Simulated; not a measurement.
# Where the muon stops in InF3

Wanted: stable muon positions in InF3, their energies and their couplings to electrons and nuclei. The muon is a hydrogen atom in the runs.

Method: DFT, PBE, plane-wave PAW, PAW set soft_1, spin-polarised where the cell is neutral, scalar-relativistic.

## (1) The starting structure

The cell holds 17 atoms: 4 In, 12 F and 1 H. Its edges and angles: a = 5.410 Å, b = 5.721 Å, c = 9.371 Å, α = 74.2°, β = 90.0°, γ = 61.8°. It derives from InF3. Nearest the centre at fractional (0.430, 0.113, 0.152): H17 at 0.00 Å, F12 at 2.15 Å, F13 at 2.22 Å, F16 at 2.28 Å, F6 at 2.37 Å, F10 at 2.40 Å, F8 at 2.46 Å, In4 at 2.94 Å. The cell carries charge +1.

## (2) Start at (0.430, 0.113, 0.152), cell charge +1

The muon is put into a void, 2.15 Å from the nearest atom. The cell has one electron fewer, as for a bare positive muon.

Input file input.yaml:

```yaml
crystal:
  lattice:
    - [-5.4103, 0.0, 0.0]
    - [-2.70515, 1.56181908, 4.7925]
    - [0.0, 9.37091448, 0.0]
  atoms:
    - { symbol: In, position: [0.0, 0.0, 0.0] }
    - { symbol: In, position: [0.5, 0.0, 0.5] }
    - { symbol: In, position: [0.25, 0.5, 0.75] }
    - { symbol: In, position: [0.75, 0.5, 0.25] }
    - { symbol: F, position: [0.8208, 0.75, 0.6792] }
    - { symbol: F, position: [0.3208, 0.75, 0.1792] }
    - { symbol: F, position: [0.3208, 0.75, 0.5708] }
    - { symbol: F, position: [0.8208, 0.75, 0.0708] }
    - { symbol: F, position: [0.2334, 0.75, 0.875] }
    - { symbol: F, position: [0.7334, 0.75, 0.375] }
    - { symbol: F, position: [0.6792, 0.25, 0.8208] }
    - { symbol: F, position: [0.1792, 0.25, 0.3208] }
    - { symbol: F, position: [0.1792, 0.25, 0.9292] }
    - { symbol: F, position: [0.6792, 0.25, 0.4292] }
    - { symbol: F, position: [0.2666, 0.25, 0.625] }
    - { symbol: F, position: [0.7666, 0.25, 0.125] }
    - { symbol: H, position: [0.43034, 0.11348, 0.15205] }
total_charge: 1
kpoints:
  mp_grid: { grid: [2, 2, 2] }
scf:
  lower_state_search: "off"
  occupations: { method: fermi_dirac, width: 0.02 }
hamiltonian:
  xc: pbe
  pseudopotentials: { kind: paw, paw: { folder: soft_1 } }
output:
  forces: true
# [... lines on directions and stored grids left out ...]
relax:
  f_tol: 0.03
  max_steps: 35
```

Launch:

```sh
$ dft run input.yaml --threads 4 --pin off --max-ram 8192MiB --backend cpu --events-out ev --progress --plain --runs-dir out
```

Numbers of over 12 decimals in the logs are rounded to 6 here.

Output:

```text
Engine: dft, aarch64-unknown-linux-gnu
Pseudopotentials: kind: paw
Pseudopotential: In, paw, valence charge 13, recommended cutoff 420 eV (normal), soft_1/In.paw
Pseudopotential: F, paw, valence charge 7, recommended cutoff 420 eV (normal), soft_1/F.paw
Pseudopotential: H, paw, valence charge 1, recommended cutoff 420 eV (normal), soft_1/H.paw
Functional definition: PBE
  parameter kappa = 0.804
  parameter beta = 0.066725
  exchange = pbe_x(kappa = kappa, mu = beta*pi^2/3)
  correlation = pbe_c(beta = beta)
Crystal: 17 atoms, lattice volume = 242.977 Å³
Basis set: ecut = 420 eV, 4721 PW (Γ), exchange–correlation on 80×80×128 points (8 copies of the dense FFT grid, shifted against one another)
Bands: 85, of which v1, the nominal top of the filled ones, is band 68 counted from 1 (67 counted from 0)
Symmetry: 1 space group operations
Space group: P1 (ITA 1), of the structure as read, at distance tolerance 6.2e-5 Å
k-points: 8
Non-local potential: In, projectors of the file, l = 0: 2, l = 1: 2, l = 2: 2, l = 3: 1
Non-local potential: F, projectors of the file, l = 0: 2, l = 1: 2, l = 2: 1
Non-local potential: H, projectors of the file, l = 0: 2, l = 1: 1
PAW form: soft (Blöchl's): semilocal exchange-correlation on the pseudo side does not see the compensation charge
PAW one-centre angular grid: In, 590 points (default); XC on 64 Gauss nodes
PAW one-centre angular grid: F, 110 points (default); XC on 64 Gauss nodes
PAW one-centre angular grid: H, 110 points (default); XC on 64 Gauss nodes
Initial density: superposition of atomic densities (chi_scale 0.1, normalization cell), built separately for each of the 2 bonded fragments (scf.initial_density.interfragment_charge_transfer: auto; true builds it for the cell as a whole; a typed value also counts as a typed key of the start: scf.initial_density.chi_scale says what that changes, if anything)
Initial wavefunctions: pseudopotential atomic-orbital guess
Functional: x = pbe(κ = 0.804, μ = 0.219515), c = pbe(β = 0.066725)
SCF iter   1: F=—  HF=-32125.603853 eV  |F-HF|=—  |Δ(HF+E_count)|=         —  Δρ=9.90e-2  dr2=2.30e1  ethr=3.10e-3  ⟨swp⟩=5.9  Hψ=2596  notcnv=0  defer=15
preconditioner: auto → Resta (q_TF=auto, 2.477 Å⁻¹)  ε∞=3.1  [insulator: Δε(μ)=3.296 eV  Ē_g=19.086 eV  σ=0.020 eV  W_gap=1.00  n_scr=60 (ndim 8)  ℏωp=27.8 eV  f_vac=0.133  D(μ)=0.00/eV (n_scr^D=0)  ε∞_Penn≈3.1]
SCF iter   2: F=—  HF=-32116.988442 eV  |F-HF|=—  |Δ(HF+E_count)|=    8.62e0  Δρ=3.95e-2  dr2=4.90e0  ethr=3.10e-3  ⟨swp⟩=3.0  Hψ=1302  notcnv=0  defer=97
SCF iter   3: F=—  HF=-32114.949503 eV  |F-HF|=—  |Δ(HF+E_count)|=    2.04e0  Δρ=2.11e-2  dr2=6.91e-1  ethr=3.10e-3  ⟨swp⟩=3.0  Hψ=1127  notcnv=0  defer=98
[...]
relax step  10: F+E_penalty+E_count = -32118.96814574 eV  Δ(F+E_penalty+E_count) = -4.662e-3 eV  max|allowed force component| = 1.343e-1 eV/Å  Δτ_max = 0.0571 Å  (6 SCF iters, dr2 threshold 8.39e-6 eV, accepted)
[...]
relax step  12: F+E_penalty+E_count = -32118.96988596 eV  Δ(F+E_penalty+E_count) = -5.386e-4 eV  max|allowed force component| = 1.054e-2 eV/Å  Δτ_max = 0.0136 Å  (7 SCF iters, accepted)
NSCF: frozen V_eff on 8 k-points
[...]
SCF converged after 7 iterations
Free energy (F): -32118.969886 eV
Harris-Foulkes:  -32118.969886 eV  (|F-HF|=1.76e-9)
Internal energy: -32118.969886 eV  (E = F + TS)
E sigma→0 (E₀):  -32118.969886 eV
Fermi energy:    3.152542 eV
[...]
--- Forces (eV/Å), atoms counted from 1 ---
  atom   1  In     0.00306107     0.00669561    -0.00846182
  atom   2  In     0.00030139    -0.00547550     0.00168631
  atom   3  In    -0.00031405    -0.01053962     0.00635857
  atom   4  In    -0.00289975     0.00967730    -0.00737735
  atom   5  F     -0.00212239     0.00550677    -0.00271781
  atom   6  F      0.00336826    -0.00695204     0.00414806
  atom   7  F      0.00146290     0.00232536    -0.00171964
  atom   8  F     -0.00351176     0.00059004    -0.00308571
[...]
atom  14  F      0.00152835     0.00099661    -0.00005923
  atom  15  F      0.00031720     0.00463646     0.00144538
  atom  16  F      0.00088090    -0.00639343    -0.00236456
  atom  17  H      0.00256875    -0.00330093     0.00044948
  max |Σ_I F_I| component: 9.83e-6 eV/Å
--- Band table (eV; the first three rows and the last of 8) ---
  k-point 0: bands = [... 64 lower, 1.1142, 1.1417, 1.1789, 1.2360, 5.0237, 7.4125, 7.5713, 10.0322, ... 13 higher]
  k-point 1: bands = [... 64 lower, 1.1010, 1.1485, 1.1792, 1.2288, 5.7244, 5.9738, 8.9322, 9.3274, ... 13 higher]
  k-point 2: bands = [... 64 lower, 1.0607, 1.0909, 1.1344, 1.2609, 7.1733, 7.4071, 7.6337, 8.7350, ... 13 higher]
  k-point 7: bands = [... 64 lower, 1.0718, 1.1514, 1.1797, 1.2070, 7.2634, 7.5252, 7.5889, 8.8262, ... 13 higher]
--- Relaxed structure (12 steps of the walk, 12 accepted, 0 SCFs on fresh bases) ---
  F+E_penalty+E_count = -32118.96988596 eV   max|allowed force component| = 1.054e-2 eV/Å
  atoms:
    - { symbol: In, position: [0.00010833, -0.00602815, 0.000565072] }
    - { symbol: In, position: [0.550353, -0.039201, 0.520087] }
    - { symbol: In, position: [0.279947, 0.485070, 0.759838] }
    - { symbol: In, position: [0.723994, 0.508560, 0.242194] }
    - { symbol: F, position: [0.841105, 0.711885, 0.713583] }
    - { symbol: F, position: [0.284854, 0.748795, 0.200545] }
    - { symbol: F, position: [0.312588, 0.761293, 0.563712] }
    - { symbol: F, position: [0.788741, 0.759751, 0.056425] }
    - { symbol: F, position: [0.278482, 0.740258, 0.884364] }
    - { symbol: F, position: [0.763239, 0.726759, 0.378787] }
    - { symbol: F, position: [0.717422, 0.243081, 0.802771] }
    - { symbol: F, position: [0.212915, 0.255310, 0.241980] }
    - { symbol: F, position: [0.214890, 0.242808, 0.975247] }
    - { symbol: F, position: [0.715245, 0.222807, 0.433404] }
    - { symbol: F, position: [0.276735, 0.246651, 0.622727] }
    - { symbol: F, position: [0.727100, 0.254504, 0.118724] }
    - { symbol: H, position: [0.242621, 0.251178, 0.137097] }
```

Wall time 32 s (4 threads of Arm Neoverse V1, shared host); peak memory 0.78 GiB.

The steps of the relaxation:

```
step  energy less that of the first step (eV)  largest force component (eV/Å)
   1                                   0.0000                          1.7364
   2                                  -1.1572                          1.4553
   3                                  -1.9959                          1.7480
   4                                  -2.9731                          2.4950
   5                                  -3.6651                          2.2038
   6                                  -4.0628                          1.1546
   7                                  -4.1648                          0.4311
   8                                  -4.1852                          0.2354
   9                                  -4.1986                          0.1677
  10                                  -4.2032                          0.1343
  11                                  -4.2044                          0.0477
  12                                  -4.2050                          0.0105
```

The atoms that moved most (Å):

```
atom      dx      dy      dz  length
 H17   0.643   0.075   0.660   0.925
 F12  -0.197  -0.730   0.025   0.757
 F13  -0.174   0.420  -0.034   0.456
  F5  -0.007   0.263  -0.183   0.320
 In2  -0.166   0.127  -0.188   0.281
  F6   0.198   0.198  -0.006   0.280
 F11  -0.188  -0.180  -0.033   0.262
  F9  -0.218   0.073  -0.047   0.234
```

Final coordinates:

```
In F H
1.0
    -5.41030    0.00000    0.00000
    -2.70515    1.56182    4.79250
     0.00000    9.37091    0.00000
In F H
4 12 1
Direct
  0.00011 0.99397 0.00057
  0.55035 0.96080 0.52009
  0.27995 0.48507 0.75984
  0.72399 0.50856 0.24219
  0.84110 0.71189 0.71358
  0.28485 0.74879 0.20054
  0.31259 0.76129 0.56371
  0.78874 0.75975 0.05643
  0.27848 0.74026 0.88436
  0.76324 0.72676 0.37879
  0.71742 0.24308 0.80277
  0.21291 0.25531 0.24198
  0.21489 0.24281 0.97525
  0.71524 0.22281 0.43340
  0.27673 0.24665 0.62273
  0.72710 0.25450 0.11872
  0.24262 0.25118 0.13710
```

Nearest to the muon at the end: F 1.00 Å, F 1.54 Å, F 2.64 Å, F 2.67 Å, F 2.67 Å, In 2.81 Å. The second moment of the nuclear dipoles gives a zero-field width Δ of 1.678 μs⁻¹; so close to fluorine the signal oscillates rather than decays.

With ¹⁹F at 1.00 Å and ¹⁹F at 1.54 Å as the nearest spin-1/2 nuclei, the zero-field signal is simulated from their dipoles alone.

Zero field, powder, muon with the nuclei of the cluster table alone, static positions. Table of muon polarisation, P(t) by time:

```
time (μs)  muon polarisation, P(t)
      0.0                        1
      0.5                    0.457
      1.0                  -0.0579
      1.5                    0.229
      2.0                    0.246
      2.5                   -0.109
      3.0                   0.0311
      3.5                    0.200
      4.0                  -0.0604
      4.5                  -0.0132
      5.0                    0.328
      5.5                    0.294
      6.0                    0.195
      6.5                    0.252
      7.0                    0.108
      7.5                    0.208
      8.0                    0.732
      8.5                    0.620
      9.0                  -0.0423
      9.5                 -0.00663
     10.0                    0.280
     10.5                   -0.104
     11.0                   -0.246
     11.5                    0.242
     12.0                    0.211
     12.5                   -0.112
     13.0                    0.338
     13.5                    0.791
     14.0                    0.417
     14.5                   0.0896
     15.0                    0.192
```

The relaxation ends 247 meV an atom lower, with a largest force component of 0.011 eV/Å.

## (3) Start at (0.430, 0.113, 0.152), neutral cell

The muon is put into a void, 2.15 Å from the nearest atom. The cell keeps the electron, as for muonium.

input.yaml, as its differences from that of step 2:

```diff
@@ -22,4 +22,5 @@
     - { symbol: F, position: [0.7666, 0.25, 0.125] }
-    - { symbol: H, position: [0.43034, 0.11348, 0.15205] }
-total_charge: 1
+    - { symbol: H, position: [0.43034, 0.11348, 0.15205], spin: 0.8 }
+magnetization:
+  spin_polarized: true
 kpoints:
```

Output:

```text
[...]
Crystal: 17 atoms, lattice volume = 242.977 Å³
Basis set: ecut = 420 eV, 4721 PW (Γ), exchange–correlation on 80×80×128 points (8 copies of the dense FFT grid, shifted against one another)
Bands: 86, of which v1, the nominal top of the filled ones, is band 69 counted from 1 (68 counted from 0)
Symmetry: 1 space group operations
[...]
k-points: 8
[...]
Starting moments: Σ|m| = 0.8 μB on 1 of 17 sites
[...]
SCF iter   1: F=—  HF=-32119.180397 eV  |F-HF|=—  |Δ(HF+E_count)|=         —  Δρ=4.97e-2 (↑4.93e-2 ↓4.97e-2)  dr2=1.80e1  dr2_m=3.77e-2  M=1.000 μB ∫|m|=1.004 μB  β_m=1.00  ethr=3.10e-3  ⟨swp⟩=5.9  Hψ=5335  notcnv=0  defer=7
[...]
spin=Collinear: Resta preconditioning applied to the charge; magnetization (m = ρ↑ − ρ↓) channel mixes plain (no charge-response kernel on spin).
[...]
F+E_penalty+E_count = -32111.90610881 eV   max|allowed force component| = 1.062e-2 eV/Å
  atoms:
    - { symbol: In, position: [-0.002422, 0.000672725, -0.00326736] }
    - { symbol: In, position: [0.497914, 0.00460739, 0.502629] }
    - { symbol: In, position: [0.246220, 0.506624, 0.746719] }
    - { symbol: In, position: [0.742758, 0.511785, 0.250366] }
    - { symbol: F, position: [0.804014, 0.758105, 0.694954] }
    - { symbol: F, position: [0.300263, 0.737217, 0.190821] }
    - { symbol: F, position: [0.305843, 0.753639, 0.555447] }
    - { symbol: F, position: [0.816419, 0.740784, 0.054173] }
    - { symbol: F, position: [0.262259, 0.750995, 0.873189] }
    - { symbol: F, position: [0.765807, 0.742664, 0.384891] }
    - { symbol: F, position: [0.687823, 0.251746, 0.806219] }
    - { symbol: F, position: [0.183136, 0.256619, 0.314172] }
    - { symbol: F, position: [0.185944, 0.253043, 0.935468] }
    - { symbol: F, position: [0.686956, 0.255530, 0.441141] }
    - { symbol: F, position: [0.234099, 0.253165, 0.625962] }
    - { symbol: F, position: [0.754971, 0.253197, 0.124618] }
    - { symbol: H, position: [0.458336, 0.083086, 0.154549] }
[key lines of the parts left out:]
SCF converged after 8 iterations
Magnetization: 1.0000 μB (69.0000 up, 68.0000 down)
Free energy (F): -32111.906109 eV
Fermi energy:    4.709724 eV
```

The job ended after 35 s (4 threads; peak memory 0.86 GiB; 2.3 min of CPU time).

The steps of the relaxation:

```
step  energy less that of the first step (eV)  largest force component (eV/Å)
   1                                   0.0000                          0.4396
   2                                  -0.2544                          0.2277
   3                                  -0.3317                          0.0988
   4                                  -0.3420                          0.0521
   5                                  -0.3437                          0.0383
   6                                  -0.3448                          0.0152
   7                                  -0.3454                          0.0106
```

The atoms that moved most (Å):

```
atom      dx      dy      dz  length
  F8   0.049  -0.170  -0.044   0.182
  F6   0.146   0.089  -0.061   0.181
 F10  -0.155   0.081  -0.035   0.179
  F5   0.069   0.160   0.039   0.179
 F15   0.167   0.014   0.015   0.169
 H17  -0.069  -0.024  -0.146   0.163
  F9  -0.159  -0.015   0.005   0.160
  F7   0.071  -0.138   0.017   0.156
```

Final coordinates:

```xyz
17
Lattice="-5.4103 0.0000 0.0000 -2.7052 1.5618 4.7925 0.0000 9.3709 0.0000" Properties=species:S:1:pos:R:3 pbc="T T T"
In    0.0113   -0.0296    0.0032
In   -2.7063    4.7173    0.0221
In   -2.7026    7.7887    2.4280
In   -5.4030    3.1455    2.4527
F    -6.4007    7.6964    3.6332
F    -3.6188    2.9396    3.5331
F    -3.6934    6.3821    3.6118
F    -6.4210    1.6646    3.5502
F    -3.4505    9.3555    3.5991
F    -6.1523    4.7667    3.5592
F    -4.4023    7.9482    1.2065
F    -1.6850    3.3449    1.2298
F    -1.6905    9.1614    1.2127
F    -4.4079    4.5330    1.2246
F    -1.9514    6.2612    1.2133
F    -4.7696    1.5632    1.2134
H    -2.7045    1.5780    0.3982
```

Nearest to the muon at the end: F 2.20 Å, F 2.21 Å, F 2.22 Å, F 2.42 Å, F 2.43 Å, F 2.45 Å. The cell's moment is 1.00 μB; no contact coupling was obtained.

## (4) Start at (0.777, 0.750, 0.527), cell charge +1

The muon is put 1.44 Å from its nearest atom, a rough guess at a bonding site. The cell has one electron fewer, as for a bare positive muon.

input.yaml, as its differences from that of step 3:

```diff
@@ -22,5 +22,4 @@
     - { symbol: F, position: [0.7666, 0.25, 0.125] }
-    - { symbol: H, position: [0.43034, 0.11348, 0.15205], spin: 0.8 }
-magnetization:
-  spin_polarized: true
+    - { symbol: H, position: [0.7771, 0.75, 0.5271] }
+total_charge: 1
 kpoints:
@@ -35,3 +34,2 @@
   forces: true
-# [... lines on directions and stored grids left out ...]
 relax:
```

Output:

```text
[...]
Crystal: 17 atoms, lattice volume = 242.977 Å³
Basis set: ecut = 420 eV, 4721 PW (Γ), exchange–correlation on 80×80×128 points (8 copies of the dense FFT grid, shifted against one another)
Bands: 85, of which v1, the nominal top of the filled ones, is band 68 counted from 1 (67 counted from 0)
Symmetry: 1 space group operations
[...]
k-points: 8
[...]
SCF iter   1: F=—  HF=-32123.825678 eV  |F-HF|=—  |Δ(HF+E_count)|=         —  Δρ=1.03e-1  dr2=2.14e1  ethr=3.10e-3  ⟨swp⟩=6.0  Hψ=2672  notcnv=0
[...]
SCF iter   9: F=-32113.998828 eV  HF=-32113.998829 eV  |F-HF|=1.02e-6  |Δ(HF+E_count)|=   6.86e-5  Δρ=6.67e-5  dr2=6.53e-6  ethr=1.65e-8  ⟨swp⟩=4.0  Hψ=2245  notcnv=0
SCF 1 converged in 9 iterations: F = -32113.998828 eV  dr2 = 6.53e-6
[...]
F+E_penalty+E_count = -32118.76745659 eV   max|allowed force component| = 1.869e-2 eV/Å
  atoms:
    - { symbol: In, position: [0.00339765, 0.00907918, 0.00467632] }
    - { symbol: In, position: [0.443610, 0.050904, 0.476280] }
    - { symbol: In, position: [0.303515, 0.488700, 0.768232] }
    - { symbol: In, position: [0.720830, 0.521807, 0.237164] }
    - { symbol: F, position: [0.828616, 0.686148, 0.661330] }
    - { symbol: F, position: [0.283786, 0.774996, 0.204916] }
    - { symbol: F, position: [0.286433, 0.783184, 0.571519] }
    - { symbol: F, position: [0.779316, 0.787530, 0.055759] }
    - { symbol: F, position: [0.275952, 0.756732, 0.883548] }
    - { symbol: F, position: [0.743380, 0.716057, 0.401465] }
    - { symbol: F, position: [0.732739, 0.228223, 0.796366] }
    - { symbol: F, position: [0.164543, 0.284443, 0.281923] }
    - { symbol: F, position: [0.180518, 0.275622, 0.940801] }
    - { symbol: F, position: [0.692828, 0.237620, 0.428782] }
    - { symbol: F, position: [0.253645, 0.277626, 0.622608] }
    - { symbol: F, position: [0.708409, 0.281732, 0.107733] }
    - { symbol: H, position: [0.875583, 0.589596, 0.583998] }
[key lines of the parts left out:]
SCF converged after 7 iterations
Free energy (F): -32118.767457 eV
Fermi energy:    3.281137 eV
```

Elapsed: 35 s, on 4 threads; peak memory 0.75 GiB; 2.2 min of CPU time.

The steps of the relaxation:

```
step  energy less that of the first step (eV)  largest force component (eV/Å)
   1                                   0.0000                          8.9092
   2                                  -2.9280                          3.8999
   3                                  -4.3988                          1.2958
   4                                  -4.6940                          0.3771
   5                                  -4.7085                          0.2948
   6                                  -4.7203                          0.2030
   7                                  -4.7263                          0.0708
   8                                  -4.7275                          0.0520
   9                                  -4.7283                          0.0696
  10                                  -4.7316                          0.1654
  11                                  -4.6750                          2.0127
  12                                  -4.7492                          0.1768
  13                                  -4.7602                          0.1463
  14                                  -4.7659                          0.0805
  15                                  -4.7675                          0.0487
  16                                  -4.7682                          0.0451
  17                                  -4.7686                          0.0187
```

Relaxation step 11 was tried and not accepted.

The atoms that moved most (Å):

```
atom      dx      dy      dz  length
 H17  -0.099   0.283  -0.769   0.825
  F5   0.130  -0.267  -0.306   0.427
 F11  -0.231  -0.263  -0.104   0.365
 F12  -0.014  -0.311   0.165   0.352
  F6   0.133   0.280   0.120   0.332
 In2   0.167  -0.143   0.244   0.329
 In3  -0.259   0.153  -0.054   0.306
 F16   0.229  -0.112   0.152   0.297
```

Nearest to the muon at the end: F 0.99 Å, F 1.67 Å, F 1.92 Å, In 2.48 Å, In 2.62 Å, F 2.83 Å. The second moment of the nuclear dipoles gives a zero-field width Δ of 1.719 μs⁻¹; so close to fluorine the signal oscillates rather than decays.

[end of part 1 of 2]

[Logs are printed without paths, hosts, clocks, repeated set-up lines and the standing remarks that a program may print on its own settings, such as how far it seeks lower states.]

[Hosts, paths, dates, database ids (printed as entryN), source tags and the programs' standing remarks are cut or masked in the printed files.]
